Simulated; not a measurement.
# How settings change the result for cubic perovskite-type RbCaH3, size series (40 atoms), part 2 of 3

One fixed geometry of cubic perovskite-type RbCaH3, size series (40 atoms) is solved on a ladder of settings. A setting counts as converged where the r.m.s. difference of forces stays under 1 % of the r.m.s. force.

Kohn-Sham DFT, PBE, PAW (set soft_2), plane waves.

So far. Step 4 (K-mesh 3×3×3): Forces differ from the reference by 0.046 meV/Å r.m.s., 0.025 % of their size, well within a tolerance of 1 %. It took 46 s and 6 cycles; the reference's time can't be set against it, since the two runs asked for unlike analyses. Step 5 (Accuracy high): Forces differ from the reference by 0.013 meV/Å r.m.s., 0.0073 % of their size, well within a tolerance of 1 %.

### Step 6. Own harder PAW set (800 eV)

The potentials are swapped, which tests an error that a higher cutoff doesn't remove. Both sets freeze the same number of core electrons. Besides, the cutoff goes from 420 to 800 eV.

This step: Kohn-Sham DFT, PBE, PAW (dft set), plane waves.

File input.yaml:

```yaml
crystal:
  lattice:
    - [9.094, 0.0, 0.0]
    - [0.0, 9.094, 0.0]
    - [0.0, 0.0, 9.094]
  atoms:
    [... the 40 atom lines of step 2 ...]
kpoints:
  mp_grid: { grid: [2, 2, 2] }
hamiltonian:
  xc: pbe
  pseudopotentials: { kind: paw, source: dft }
scf:
  occupations: { method: gaussian, width: 0.05 }
output:
  forces: true
  stress: true
  populations: intrinsic
  dos:
    method: { smearing: { sigma: 0.15 } }
    de: 0.1
    projected: { site_lists: { Ca: [Ca], H: [H], Rb: [Rb] } }
  eigenvalues: true
```

Started as:

```console
dft run input.yaml --threads 4 --pin off --max-ram 8192MiB --backend cpu --events-out ev --progress --plain --runs-dir out
```

Numbers of over 12 decimals in the logs are rounded to 6 here.

Log:

```text
[...]
Crystal: 40 atoms, lattice volume = 752.081 Å³
Basis set: ecut = 800 eV, 38497 PW (Γ), exchange–correlation on 180×180×180 points (8 copies of the dense FFT grid, shifted against one another)
Bands: 128, of which v1, the nominal top of the filled ones, is band 88 counted from 1 (87 counted from 0)
Symmetry: 1 space group operations
[...]
k-points: 8
[...]
SCF iter   1: F=—  HF=-41131.257918 eV  |F-HF|=—  |Δ(HF+E_count)|=         —  Δρ=5.31e-2  dr2=2.51e1  ethr=3.10e-3  ⟨swp⟩=15.0  Hψ=7935  notcnv=0  defer=32
[...]
SCF iter   7: F=—  HF=-41123.166066 eV  |F-HF|=—  |Δ(HF+E_count)|=   2.11e-4  Δρ=9.36e-6  dr2=5.12e-7  ethr=8.07e-9  ⟨swp⟩=2.1  Hψ=1731  notcnv=0  defer=276
SCF iter   8: F=-41123.166067 eV  HF=-41123.166067 eV  |F-HF|=4.73e-8  |Δ(HF+E_count)|=   7.30e-7  Δρ=2.04e-6  dr2=2.44e-8  ethr=5.68e-11  ⟨swp⟩=24.0  Hψ=11250  notcnv=0
SCF 1 converged in 8 iterations: F = -41123.166067 eV  dr2 = 2.44e-8
[...]
SCF converged after 8 iterations
Free energy (F): -41123.166067 eV
[...]
Internal energy: -41123.166067 eV  (E = F + TS)
E sigma→0 (E₀):  -41123.166067 eV
Fermi energy:    3.708760 eV
[...]
Σ components = -41123.166067   (vs F -41123.166067, Δ=0.00e0)
--- Forces (eV/Å), atoms counted from 1 ---
  atom   1  Rb    -0.20529905    -0.04394851    -0.03682582
  atom   2  Ca    -0.14019849     0.00540902    -0.80766010
  atom   3  H      0.02710757    -0.02553810     0.30966799
  atom   4  H      0.00747164    -0.10635975     0.03267319
[...]
atom  40  H     -0.00639107    -0.14808447    -0.02829978
  max |Σ_I F_I| component: 7.15e-5 eV/Å
--- Stress (GPa, compression-positive) ---
       -0.059979       0.002813       0.005979
        0.002813       0.009525      -0.009227
        0.005979      -0.009227       0.058849
  P = ⅓ Tr σ = 0.0028 GPa (0.028 kbar)
--- Band table (eV; the first three rows and the last of 8) ---
[...]
--- intrinsic populations: 40 sites ---
  site symbol       q [e]
     0     Rb      8.3286
     1     Ca      8.4802
     2      H      1.7283
[...]
39      H      1.7315
  spilling = -0.000000 (of n_electrons = 176.000000)
```

Elapsed: 66 s, on 4 threads of AMD EPYC 7R43, shared host; peak memory 6.4 GiB; 4.3 min of CPU time.

Keys that differ from the reference: hamiltonian.pseudopotentials.kind = "paw" and hamiltonian.pseudopotentials.source = "dft".

Forces differ from the reference by 0.14 meV/Å r.m.s., 0.079 % of their size. It took 66 s and 8 cycles; the reference's time can't be set against it, since the two runs asked for unlike analyses.

### Step 7. Γ point alone

Dropping to Γ tests how far the cell itself samples the zone.

This step: Kohn-Sham DFT, PBE, PAW (set soft_2), plane waves.

input.yaml, the sections that differ from step 6:

```yaml
kpoints:
  mp_grid: { grid: [1, 1, 1] }
hamiltonian:
  xc: pbe
output:
  forces: true
  stress: true
  populations: true
  dos:
    method: { smearing: { sigma: 0.1 } }
    de: 0.1
    projected: { site_lists: { Ca: [Ca], H: [H], Rb: [Rb] } }
  eigenvalues: true
# crystal, scf: as in step 6
```

Log:

```text
[...]
Crystal: 40 atoms, lattice volume = 752.081 Å³
Basis set: ecut = 420 eV, 14771 PW (Γ), exchange–correlation on 128×128×128 points (8 copies of the dense FFT grid, shifted against one another)
Bands: 128, of which v1, the nominal top of the filled ones, is band 88 counted from 1 (87 counted from 0)
Symmetry: 1 space group operations
[...]
k-points: 1
[...]
SCF iter   1: F=—  HF=-41068.961485 eV  |F-HF|=—  |Δ(HF+E_count)|=         —  Δρ=1.01e-3  dr2=6.10e-3  ethr=1.77e-3  ⟨swp⟩=11.0  Hψ=792  notcnv=0  defer=16
[...]
SCF iter   6: F=-41068.970259 eV  HF=-41068.970259 eV  |F-HF|=1.51e-8  |Δ(HF+E_count)|=   2.42e-7  Δρ=1.70e-6  dr2=2.27e-8  ethr=5.68e-11  ⟨swp⟩=12.0  Hψ=672  notcnv=0
SCF 1 converged in 6 iterations: F = -41068.970259 eV  dr2 = 2.27e-8
[...]
SCF converged after 6 iterations
Free energy (F): -41068.970259 eV
[...]
Internal energy: -41068.970259 eV  (E = F + TS)
E sigma→0 (E₀):  -41068.970259 eV
Fermi energy:    3.705572 eV
[...]
--- Forces (eV/Å), atoms counted from 1 ---
  atom   1  Rb    -0.20634992    -0.04586292    -0.03602890
  atom   2  Ca    -0.12881021     0.00253318    -0.78211616
  atom   3  H      0.03014997    -0.02884915     0.31338252
  atom   4  H      0.00350764    -0.09527102     0.02139930
  atom   5  H     -0.01555072     0.43002461     0.03984124
  atom   6  Rb    -0.10629124     0.00965902     0.09111343
  atom   7  Ca     0.35567223     0.19222430    -0.14418322
  atom   8  H     -0.00337362    -0.03448079     0.53230706
  atom   9  H      0.04402202     0.00476567    -0.06077706
  atom  10  H      0.03846010     0.01703981    -0.06169363
  atom  11  Rb     0.04880743    -0.08824114     0.05018362
  atom  12  Ca    -0.08912953    -0.63948184    -0.13198118
  atom  13  H     -0.08772896    -0.00196404     0.07489081
  atom  14  H      0.06395603     0.03623388    -0.07635379
[...]
atom  39  H     -0.09303870    -0.04416934    -0.02355455
  atom  40  H     -0.01243989    -0.14952739    -0.02775589
  max |Σ_I F_I| component: 2.59e-5 eV/Å
--- Stress (GPa, compression-positive) ---
        0.394966       0.003228       0.005837
        0.003228       0.469511      -0.009686
        0.005837      -0.009686       0.522946
  P = ⅓ Tr σ = 0.4625 GPa (4.625 kbar)
--- Band table (eV) ---
[...]
--- Löwdin populations: 40 sites ---
  site symbol       q [e]
     0     Rb      8.3113
     1     Ca      8.4503
     2      H      1.6698
[...]
39      H      1.6733
  spilling = 0.010159 (of n_electrons = 176.000000)
```

Run time: 2.8 s. Hardware: 4 threads; peak memory 0.72 GiB; 9.4 s of CPU time.

Forces differ from the reference by 6.6 meV/Å r.m.s., 3.6 % of their size, over a tolerance of 1 %; the energy by +17 meV/atom, the pressure by +0.46 GPa and the gap by -0.018 eV. The setting is coarser than the default on purpose.

### Step 8. Cutoff 300 eV

A lower cutoff means fewer plane waves; the question is what that does to the forces. It goes from 420 to 300 eV.

input.yaml, the sections that differ from step 7:

```yaml
kpoints:
  mp_grid: { grid: [2, 2, 2] }
output:
  forces: true
  stress: true
  populations: true
  dos:
    method: { smearing: { sigma: 0.15 } }
    de: 0.1
    projected: { site_lists: { Ca: [Ca], H: [H], Rb: [Rb] } }
  eigenvalues: true
basis:
  ecutwfc: "300 eV"
# crystal, hamiltonian, scf: as in step 7
```

Log:

```text
Warning: basis.ecutwfc = 300 eV is below the records' recommended 420 eV, and the density's cutoff is lower with it unless basis.ecutrho_ratio is high enough to keep the records' density cutoff: compare with a run at a higher cutoff
[...]
Crystal: 40 atoms, lattice volume = 752.081 Å³
Basis set: ecut = 300 eV, 8829 PW (Γ), exchange–correlation on 108×108×108 points (8 copies of the dense FFT grid, shifted against one another)
Bands: 128, of which v1, the nominal top of the filled ones, is band 88 counted from 1 (87 counted from 0)
Symmetry: 1 space group operations
[...]
k-points: 8
[...]
SCF iter   1: F=—  HF=-41069.041816 eV  |F-HF|=—  |Δ(HF+E_count)|=         —  Δρ=2.31e-3  dr2=1.59e-2  ethr=1.77e-3  ⟨swp⟩=10.6  Hψ=5913  notcnv=0  defer=23
[...]
SCF iter   7: F=-41069.062742 eV  HF=-41069.062742 eV  |F-HF|=2.21e-9  |Δ(HF+E_count)|=   1.33e-7  Δρ=8.66e-7  dr2=6.21e-9  ethr=5.68e-11  ⟨swp⟩=12.4  Hψ=5197  notcnv=0
SCF 1 converged in 7 iterations: F = -41069.062742 eV  dr2 = 6.21e-9
[...]
SCF converged after 7 iterations
Free energy (F): -41069.062742 eV
[...]
Internal energy: -41069.062742 eV  (E = F + TS)
E sigma→0 (E₀):  -41069.062742 eV
Fermi energy:    3.711934 eV
[...]
--- Forces (eV/Å), atoms counted from 1 ---
  atom   1  Rb    -0.20557773    -0.04402585    -0.03661343
  atom   2  Ca    -0.13949538     0.00030344    -0.81881414
  atom   3  H      0.02729746    -0.02555555     0.31565500
  atom   4  H      0.00936177    -0.10585477     0.03284440
  atom   5  H     -0.00712943     0.43684144     0.04940947
  atom   6  Rb    -0.10889088     0.01142813     0.09501410
  atom   7  Ca     0.36765454     0.19949383    -0.15813124
  atom   8  H     -0.00357596    -0.03288321     0.54280740
  atom   9  H      0.03903054    -0.00436368    -0.05694455
  atom  10  H      0.03556651     0.01672199    -0.05896535
  atom  11  Rb     0.04617345    -0.08798506     0.04912382
  atom  12  Ca    -0.09451291    -0.65931115    -0.13846259
  atom  13  H     -0.09545114     0.00749386     0.07594169
  atom  14  H      0.06105337     0.03503945    -0.08232924
[...]
atom  39  H     -0.08919815    -0.06017291    -0.02538887
  atom  40  H     -0.00624401    -0.15238094    -0.02816528
  max |Σ_I F_I| component: 3.39e-5 eV/Å
--- Stress (GPa, compression-positive) ---
       -0.035275       0.002834       0.006262
        0.002834       0.035523      -0.009477
        0.006262      -0.009477       0.086838
  P = ⅓ Tr σ = 0.0290 GPa (0.290 kbar)
--- Band table (eV; the first three rows and the last of 8) ---
[...]
--- Löwdin populations: 40 sites ---
  site symbol       q [e]
     0     Rb      8.3549
     1     Ca      8.4700
     2      H      1.6453
[...]
39      H      1.6511
  spilling = 0.010441 (of n_electrons = 176.000000)
```

It took 9.7 s on 4 threads; peak memory 1.5 GiB; 37 s of CPU time.

The program notes that the cutoff lies under the one recommended for these potentials.

Forces differ from the reference by 2.6 meV/Å r.m.s., 1.4 % of their size, over a tolerance of 1 %; the energy by +14 meV/atom and the pressure by +0.025 GPa. The setting is coarser than the default on purpose.

### Step 9. Cutoff 600 eV

A higher cutoff tests whether the basis of the reference is converged. It goes from 420 to 600 eV.

input.yaml: that of step 8 with these lines changed.

```diff
@@ -18,3 +18,3 @@
   dos:
-    method: { smearing: { sigma: 0.15 } }
+    method: { smearing: { sigma: 0.1 } }
     de: 0.1
@@ -23,2 +23,2 @@
 basis:
-  ecutwfc: "300 eV"
+  ecutwfc: "600 eV"
```

Log:

```text
[...]
Crystal: 40 atoms, lattice volume = 752.081 Å³
Basis set: ecut = 600 eV, 25173 PW (Γ), exchange–correlation on 150×150×150 points (8 copies of the dense FFT grid, shifted against one another)
Bands: 128, of which v1, the nominal top of the filled ones, is band 88 counted from 1 (87 counted from 0)
Symmetry: 1 space group operations
[...]
k-points: 8
[...]
SCF iter   1: F=—  HF=-41069.668298 eV  |F-HF|=—  |Δ(HF+E_count)|=         —  Δρ=9.09e-4  dr2=8.75e-3  ethr=1.77e-3  ⟨swp⟩=10.9  Hψ=6081  notcnv=0  defer=29
[...]
SCF iter   5: F=—  HF=-41069.673641 eV  |F-HF|=—  |Δ(HF+E_count)|=   1.25e-3  Δρ=9.32e-6  dr2=7.18e-7  ethr=8.12e-9  ⟨swp⟩=2.0  Hψ=1324  notcnv=0  defer=103
SCF iter   6: F=-41069.673642 eV  HF=-41069.673642 eV  |F-HF|=4.95e-8  |Δ(HF+E_count)|=   8.55e-7  Δρ=2.63e-6  dr2=5.10e-8  ethr=5.68e-11  ⟨swp⟩=14.1  Hψ=6279  notcnv=0
SCF 1 converged in 6 iterations: F = -41069.673642 eV  dr2 = 5.10e-8
[...]
SCF converged after 6 iterations
Free energy (F): -41069.673642 eV
[...]
Internal energy: -41069.673642 eV  (E = F + TS)
E sigma→0 (E₀):  -41069.673642 eV
Fermi energy:    3.707567 eV
[...]
Σ components = -41069.673642   (vs F -41069.673642, Δ=0.00e0)
--- Forces (eV/Å), atoms counted from 1 ---
  atom   1  Rb    -0.20526475    -0.04390941    -0.03682416
  atom   2  Ca    -0.14017896     0.00535379    -0.80769493
  atom   3  H      0.02709859    -0.02556732     0.30965020
  atom   4  H      0.00753673    -0.10635142     0.03267585
[...]
atom  40  H     -0.00638274    -0.14813670    -0.02829954
  max |Σ_I F_I| component: 1.11e-4 eV/Å
--- Stress (GPa, compression-positive) ---
       -0.058730       0.002818       0.005982
        0.002818       0.010772      -0.009220
        0.005982      -0.009220       0.060082
  P = ⅓ Tr σ = 0.0040 GPa (0.040 kbar)
--- Band table (eV; the first three rows and the last of 8) ---
[...]
--- Löwdin populations: 40 sites ---
  site symbol       q [e]
     0     Rb      8.3543
     1     Ca      8.4697
     2      H      1.6455
[...]
39      H      1.6511
  spilling = 0.010469 (of n_electrons = 176.000000)
```

It took 34 s on 4 threads; peak memory 3.5 GiB.

Forces differ from the reference by 0.13 meV/Å r.m.s., 0.074 % of their size, well within a tolerance of 1 %; the energy by -0.99 meV/atom. It took 34 s and 6 cycles; the reference's time can't be set against it, since the two runs asked for unlike analyses.

### Step 10. Support functions low

With localised support functions most steps grow linearly with size, though the diagonalisation grows faster unless the density matrix is cut; this run measures error and cost at this size. The level low gives here a grid of 48×48×48 points and a radius of 3.99 Å.

This step: Kohn-Sham DFT, PBE, PAW (set soft_2), localised support functions (low).

input.yaml, the sections that differ from step 9:

```yaml
scf:
  occupations: { method: gaussian, width: 0.05 }
  eigensolver: { kind: { support_functions: { accuracy: low } } }
  max_iter: 150
output:
  forces: true
  stress: true
# crystal, kpoints, hamiltonian: as in step 9
# basis: removed
```

Log:

```text
[...]
Crystal: 40 atoms, lattice volume = 752.081 Å³
Basis set: ecut = 420 eV, 14771 PW (Γ), exchange–correlation on 128×128×128 points (8 copies of the dense FFT grid, shifted against one another)
Bands: 106, of which v1, the nominal top of the filled ones, is band 88 counted from 1 (87 counted from 0)
Symmetry: 1 space group operations
k-points: 8
[...]
Eigensolver: Support functions (low, 48×48×48 points, laid for a spacing of at most 0.237286 Å, radius 3.990690 Å, 2 species' potentials softened for the grid, 3 wholly corrected for its errors in the mean over positions, 3 with the egg-box correction, energy correction by stochastic trace)
[...]
SCF iter   1: F=—  HF=-41068.482324 eV  |F-HF|=—  |Δ(HF+E_count)|=         —  Δρ=5.98e-2  dr2=3.12e1  ethr=1.00e-1
[...]
SCF iter   8: F=—  HF=-41069.673843 eV  |F-HF|=—  |Δ(HF+E_count)|=   1.58e-3  Δρ=1.47e-5  dr2=1.50e-6  ethr=4.52e-8  κ⁻¹=5.6e-7(r=5)
SCF iter   9: F=-41069.674681 eV  HF=-41069.674681 eV  |F-HF|=1.83e-7  |Δ(HF+E_count)|=   8.38e-4  Δρ=5.02e-6  dr2=1.98e-7  ethr=8.54e-10
SCF 1 converged in 9 iterations: F = -41069.679518 eV  dr2 = 1.98e-7
[...]
SCF converged after 9 iterations
[...]
Free energy (F): -41069.679518 eV
[...]
Internal energy: -41069.679518 eV  (E = F + TS)
E sigma→0 (E₀):  -41069.679518 eV
Fermi energy:    3.707624 eV
[...]
Σ components = -41069.679518   (vs F -41069.679518, Δ=0.00e0)
--- Forces (eV/Å), atoms counted from 1 ---
  atom   1  Rb    -0.20528597    -0.04387771    -0.03677186
  atom   2  Ca    -0.13984051     0.00546586    -0.80734851
  atom   3  H      0.02710512    -0.02561506     0.30958993
  atom   4  H      0.00745554    -0.10642985     0.03265119
[...]
atom  40  H     -0.00642722    -0.14829787    -0.02833199
  max |Σ_I F_I| component: 2.27e-3 eV/Å
--- Stress (GPa, compression-positive) ---
       -0.058064       0.002807       0.005872
        0.002807       0.011492      -0.009168
        0.005872      -0.009168       0.060698
  P = ⅓ Tr σ = 0.0047 GPa (0.047 kbar)
--- Band table (eV; the first three rows and the last of 8) ---
[...]
```

The job ended after 32 s (4 threads; peak memory 1.1 GiB).

Keys that differ from the reference: support_functions.accuracy = "low" and scf.max_iter = 150.

Forces differ from the reference by 0.25 meV/Å r.m.s., 0.14 % of their size, well within a tolerance of 1 %; the energy by -1.1 meV/atom. It took 32 s and 9 cycles; the reference's time can't be set against it, since the two runs asked for unlike analyses.

### Step 11. What each setting buys

Each row is set against the plane-wave reference (Kohn-Sham DFT, PBE, PAW (set soft_2), plane waves; r.m.s. force component 0.182 eV/Å). Energies are set beside the reference only for runs with its functional, potentials and electron count. The program adds a Pulay correction for the finite basis to its stress, so pressure follows the cutoff otherwise than in a code without one. Times are for 4 threads of AMD EPYC 7R43, shared host. The reference's time includes the DOS and grids, which some other runs skip.

| run | Δ force, r.m.s. (meV/Å) | share of r.m.s. force (%) | Δ energy (meV/atom) | Δ pressure (GPa) | Δ gap (eV) | cycles | time | host memory (GiB) |
| --- | --- | --- | --- | --- | --- | --- | --- | --- |
| reference | - | - | - | - | - | 6 | 16 s | 2.2 |
| support functions high | 0.158 | 0.0866 | -1.14 | -4.0e-4 | 3.0e-4 | 13 | 60 s | 1.6 |
| k-mesh 3×3×3 | 0.046 | 0.0253 | -0.0367 | -0.0015 | 2.0e-4 | 6 | 46 s | 2.6 |
| accuracy high | 0.013 | 0.0073 | 0 | 0 | 0 | 8 | 17 s | 2.3 |
| own harder PAW set (800 eV) | 0.143 | 0.0785 | - | -0.001 | 3.0e-4 | 8 | 66 s | 6.4 |
| Γ point alone | 6.61 | 3.63 | 16.6 | 0.459 | -0.0176 | 6 | 2.8 s | 0.72 |
| cutoff 300 eV | 2.55 | 1.40 | 14.3 | 0.0252 | 0.0016 | 7 | 9.7 s | 1.5 |
| cutoff 600 eV | 0.134 | 0.0736 | -0.987 | 3.0e-4 | 0 | 6 | 34 s | 3.5 |
| support functions low | 0.25 | 0.137 | -1.13 | 9.0e-4 | 6.0e-4 | 9 | 32 s | 1.1 |

(Part 2 of 3 ends here.)

[Logs are printed without paths, hosts, clocks, repeated set-up lines and the standing remarks that a program may print on its own settings, such as how far it seeks lower states.]

[Hosts, paths, dates, database ids (printed as entryN), source tags and the programs' standing remarks are cut or masked in the printed files.]
